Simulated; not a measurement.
**BN (Qingsongite): convergence and level of theory in optics**

Aim: to see which settings the spectrum of BN (Qingsongite) depends on, and what each costs.

Method: DFT, PBE, plane-wave PAW, default files, scalar-relativistic, independent-particle optical response without local fields.

### 1. Starting point

Symmetry: F-43m, No. 216, cubic system. The conventional cell has a = 3.615 Å, b = 3.615 Å, c = 3.615 Å, α = 90.00°, β = 90.00°, γ = 90.00°. Nearest to N lie 4 B at 1.57 Å. Nearest to B lie 4 N at 1.57 Å. Farther neighbours and most contacts between anions are not listed.

### 2. Spectrum

The spectrum is a sum over vertical transitions between filled and empty bands at the fixed density, so many empty bands are needed.

Input file input.yaml:

```yaml
crystal:
  lattice:
    - [0.0, 1.8075, 1.8075]
    - [1.8075, 0.0, 1.8075]
    - [1.8075, 1.8075, 0.0]
  atoms:
    - { symbol: "N", position: [0.75, 0.75, 0.75] }
    - { symbol: B, position: [0.0, 0.0, 0.0] }
kpoints:
  mp_grid: { grid: [11, 11, 11] }
scf:
  occupations: { method: fixed }
hamiltonian:
  xc: pbe
  pseudopotentials: { kind: paw }
output:
  optics:
    e_range: [0, 22]
    de: 0.05
    sigma: 0.2
    nscf_kmesh: { grid: [16, 16, 16] }
    bands: { spectra_wanted_up_to: 22 }
```

Started as:

```
$ dft run input.yaml --threads 4 --pin off --max-ram 8192MiB --backend cpu --events-out ev --progress --plain --runs-dir out
```

Numbers of over 12 decimals in the logs are rounded to 6 here.

Log:

```text
[...]
Crystal: 2 atoms, lattice volume = 11.810 Å³
Basis set: ecut = 420 eV, 259 PW (Γ)
Bands: 8, of which v1, the nominal top of the filled ones, is band 4 counted from 1 (3 counted from 0)
[...]
Space group: F-43m (ITA 216), of the structure as read, at distance tolerance 2.3e-5 Å
k-points: 56 of 1331 (time reversal used)
[...]
preconditioner: auto → none  [insulator: Δε(μ)=4.578 eV  Ē_g=20.012 eV  n_scr=0 (ndim 8)  ℏωp=30.6 eV  f_vac=0.000  ε∞_Penn≈3.3]
[...]
SCF 1 converged in 7 iterations: F = -542.274911 eV  dr2 = 1.98e-12
[...]
SCF converged after 7 iterations
Free energy (F): -542.274911 eV
[...]
Fermi energy:    11.179540 eV
[...]
(head of the table of spectra)
# eps_inf(xx yy zz) = 4.707464 4.707464 4.707464
# eps_inf_bands = all
# eps_inf_summed_bands(xx yy zz) = 4.671711 4.671711 4.671711
# eps_inf_completed(xx yy zz) = 4.707464 4.707464 4.707464
# k_sum = mesh_cells
# eps2_relative_error = 0.0012
# eps_inf_relative_error = 0.0040
# f_sum_n_eff(xx yy zz) = 6.583264 6.583264 6.583264 of n_electrons = 8.000000
# f_sum_n_eff_momentum_only(xx yy zz) = 6.970441 6.970441 6.970441
# n_bands = 13
# n_bands_set_by = photon_energy
# valid_up_to_ev = 27.724070
# evaluated_top_ev = 59.600000
# all_electron_strengths = true
# band_completion = completed
# lanczos_steps = 5
# wanted_up_to_ev = 22.000000
# change_inside_cells = 0.0003 (estimated)
```

It took 1.1 s on 4 threads of AMD EPYC 9R45, shared host; peak memory 0.48 GiB; 3.5 s of CPU time.

Read-outs, printed or worked out from the files:

| Property | Result |
| --- | --- |
| electronic dielectric constant ε∞, mean over x, y and z (by symmetry where fewer were run) | 4.707 |
| absorption onset, first axis (α over 10⁴ cm⁻¹, or the direct gap if that lies higher) | 8.831 eV |
| main peak of Im epsilon, first axis | 12.03 eV |
| least direct gap on the mesh | 8.831 eV |
| bands summed | 13 |
| spectra valid up to | 27.72 eV |
| program's estimate of the k-sum error in Im epsilon | 0.12 % |
| electrons in the f-sum | 6.583 |

Im ε, any direction against photon energy; read off at these points:

| photon energy (eV) | Im ε, any direction |
| --- | --- |
| 8 | 0 |
| 9 | 1.66 |
| 10 | 8.00 |
| 11 | 10.2 |
| 12 | 17.7 |
| 13 | 8.62 |
| 14 | 5.62 |
| 15 | 5.76 |
| 16 | 3.87 |
| 17 | 2.71 |
| 18 | 1.94 |
| 19 | 1.39 |
| 20 | 1.03 |
| 21 | 1.17 |
| 22 | 1.10 |

The Im ε, any direction has its highest peak at 12.1 eV. 

### 3. Sum at the mesh points, 16×16×16

How good is the plain sum over mesh points?

input.yaml, as its differences from that of step 2:

```diff
@@ -21,2 +21,3 @@
     nscf_kmesh: { grid: [16, 16, 16] }
+    kdotp_interpolation: "off"
     bands: { spectra_wanted_up_to: 22 }
```

Log:

```text
[...]
Crystal: 2 atoms, lattice volume = 11.810 Å³
Basis set: ecut = 420 eV, 259 PW (Γ)
Bands: 8, of which v1, the nominal top of the filled ones, is band 4 counted from 1 (3 counted from 0)
[...]
k-points: 56 of 1331 (time reversal used)
[...]
SCF 1 converged in 7 iterations: F = -542.274911 eV  dr2 = 1.98e-12
[...]
SCF converged after 7 iterations
Free energy (F): -542.274911 eV
[...]
Fermi energy:    11.179540 eV
[...]
(head of the table of spectra)
# eps_inf(xx yy zz) = 4.707289 4.707289 4.707289
# eps_inf_bands = all
# eps_inf_summed_bands(xx yy zz) = 4.671536 4.671536 4.671536
# eps_inf_completed(xx yy zz) = 4.707289 4.707289 4.707289
# k_sum = mesh_points (output.optics.kdotp_interpolation: off)
# eps_inf_relative_error = 0.0070
# f_sum_n_eff(xx yy zz) = 6.583046 6.583046 6.583046 of n_electrons = 8.000000
# f_sum_n_eff_momentum_only(xx yy zz) = 6.970753 6.970753 6.970753
# n_bands = 13
# n_bands_set_by = photon_energy
# valid_up_to_ev = 27.724070
# evaluated_top_ev = 58.900000
# all_electron_strengths = true
# band_completion = completed
# lanczos_steps = 5
# wanted_up_to_ev = 22.000000
```

The job ended after 0.81 s (4 threads; peak memory 0.34 GiB; 2.6 s of CPU time).

The sum runs over mesh points 0.19 Å⁻¹ apart with no interpolation, so peaks are partly noise of the mesh and static values carry its error.

The Im ε has structure finer than the step of the table below, so its rows give means over 1 eV, whole bins alone (the curve runs from 0 to 22 eV). Peaks (eV: height): base run 12.1: 17.7; sum at the mesh points, 16×16×16 11.9: 17.9, 14.7: 8.59.

The runs together. Table of Im ε by photon energy; means over each step:

| photon energy (eV) | base run | sum at the mesh points, 16×16×16 |
| --- | --- | --- |
| 8 | 5.5e-4 | 6.7e-4 |
| 9 | 1.73 | 1.68 |
| 10 | 7.41 | 7.51 |
| 11 | 10.4 | 10.4 |
| 12 | 15.7 | 15.7 |
| 13 | 8.97 | 9.02 |
| 14 | 6.12 | 6.02 |
| 15 | 5.82 | 5.66 |
| 16 | 3.91 | 3.99 |
| 17 | 2.75 | 2.98 |
| 18 | 1.98 | 1.75 |
| 19 | 1.40 | 1.39 |
| 20 | 1.04 | 1.11 |
| 21 | 1.13 | 1.05 |

ε∞ stays at 4.71 and the least direct gap stays at 8.83 eV, in 75 % of the base run's time.

### 4. Norm-conserving files

Norm-conserving potentials need a higher cutoff and treat the core region otherwise than PAW, so they check the potentials.

This step: DFT, PBE, plane waves, norm-conserving files, scalar-relativistic, independent-particle optical response without local fields.

input.yaml, as its differences from that of step 3:

```diff
@@ -14,3 +14,3 @@
   xc: pbe
-  pseudopotentials: { kind: paw }
+  pseudopotentials: { kind: nc }
 output:
@@ -21,3 +21,2 @@
     nscf_kmesh: { grid: [16, 16, 16] }
-    kdotp_interpolation: "off"
     bands: { spectra_wanted_up_to: 22 }
```

Log:

```text
[...]
Crystal: 2 atoms, lattice volume = 11.810 Å³
Basis set: ecut = 1240 eV, 1211 PW (Γ)
Bands: 8, of which v1, the nominal top of the filled ones, is band 4 counted from 1 (3 counted from 0)
[...]
k-points: 56 of 1331 (time reversal used)
[...]
SCF 1 converged in 7 iterations: F = -377.944067 eV  dr2 = 8.00e-10
[...]
SCF converged after 7 iterations
Free energy (F): -377.944067 eV
[...]
Fermi energy:    11.165220 eV
[...]
(head of the table of spectra)
# eps_inf(xx yy zz) = 4.686716 4.686716 4.686716
# eps_inf_bands = all
# eps_inf_summed_bands(xx yy zz) = 4.652357 4.652357 4.652357
# eps_inf_completed(xx yy zz) = 4.686716 4.686716 4.686716
# k_sum = mesh_cells
# eps2_relative_error = 0.0012
# eps_inf_relative_error = 0.0040
# f_sum_n_eff(xx yy zz) = 6.520782 6.520782 6.520782 of n_electrons = 8.000000
# f_sum_n_eff_momentum_only(xx yy zz) = 7.231185 7.231185 7.231185
# n_bands = 13
# n_bands_set_by = photon_energy
# valid_up_to_ev = 27.774473
# evaluated_top_ev = 59.600000
# band_completion = completed
# lanczos_steps = 9
# wanted_up_to_ev = 22.000000
# change_inside_cells = 0.0003 (estimated)
```

Run time: 1.5 s. Hardware: 4 threads; peak memory 0.49 GiB.

This step gave:

```
electronic dielectric constant ε∞, mean over x, y and z (by symmetry where fewer were run) : 4.687
main peak of Im epsilon, first axis                                                        : 12.04 eV
spectra valid up to                                                                        : 27.77 eV
electrons in the f-sum                                                                     : 6.521
```

The runs together. Table of Im ε by photon energy; read off at these points:

| photon energy (eV) | base run | norm-conserving files |
| --- | --- | --- |
| 8 | 0 | 0 |
| 9 | 1.66 | 1.64 |
| 10 | 8.00 | 7.97 |
| 11 | 10.2 | 10.1 |
| 12 | 17.7 | 17.6 |
| 13 | 8.62 | 8.59 |
| 14 | 5.62 | 5.61 |
| 15 | 5.76 | 5.73 |
| 16 | 3.87 | 3.84 |
| 17 | 2.71 | 2.68 |
| 18 | 1.94 | 1.92 |
| 19 | 1.39 | 1.37 |
| 20 | 1.03 | 1.02 |
| 21 | 1.17 | 1.16 |
| 22 | 1.10 | 1.09 |

ε∞ goes from 4.71 to 4.69, the least direct gap stays at 8.83 eV, the onset stays at 8.83 eV and the main peak stays at 12.0 eV, at 1.4 times the base run's time.

### 5. Runs side by side

Times are for 4 threads of AMD EPYC 9R45, shared host. Results by setting:

| no. | run | electronic dielectric constant ε∞, mean over x, y and z (by symmetry where fewer were run) | least direct gap on the mesh (eV) | time | memory (GiB) |
| --- | --- | --- | --- | --- | --- |
| 1 | spectrum | 4.707 | 8.831 | 1.1 s | 0.48 |
| 2 | sum at the mesh points, 16×16×16 (k not converged) | 4.707 | 8.831 | 0.81 s | 0.34 |
| 3 | norm-conserving files | 4.687 | 8.831 | 1.5 s | 0.49 |

### 6. What came out

```json
{"electronic dielectric constant ε∞, mean over x, y and z (by symmetry where fewer were run) (independent particles)": "4.71", "absorption onset, first axis (α over 10⁴ cm⁻¹, or the direct gap if that lies higher)": "8.83 eV", "main peak of Im epsilon, first axis": "12.0 eV"}
```

In words: ε∞ changes by under 1 % in “norm-conserving files” and “sum at the mesh points, 16×16×16”. Lines 0.2 eV wide carry a tail of absorption under the direct gap, past the threshold already at 8.61 eV. Excitons and phonon-assisted transitions are missing, and so are local fields; PBE gaps are as a rule too small, which pulls the onset down and ε∞ up. In the base run ε includes the program's bounded estimate of what the bands above those summed add.

[Logs are printed without paths, hosts, clocks, repeated set-up lines and the standing remarks that a program may print on its own settings, such as how far it seeks lower states.]

[Hosts, paths, dates, database ids (printed as entryN), source tags and the programs' standing remarks are cut or masked in the printed files.]
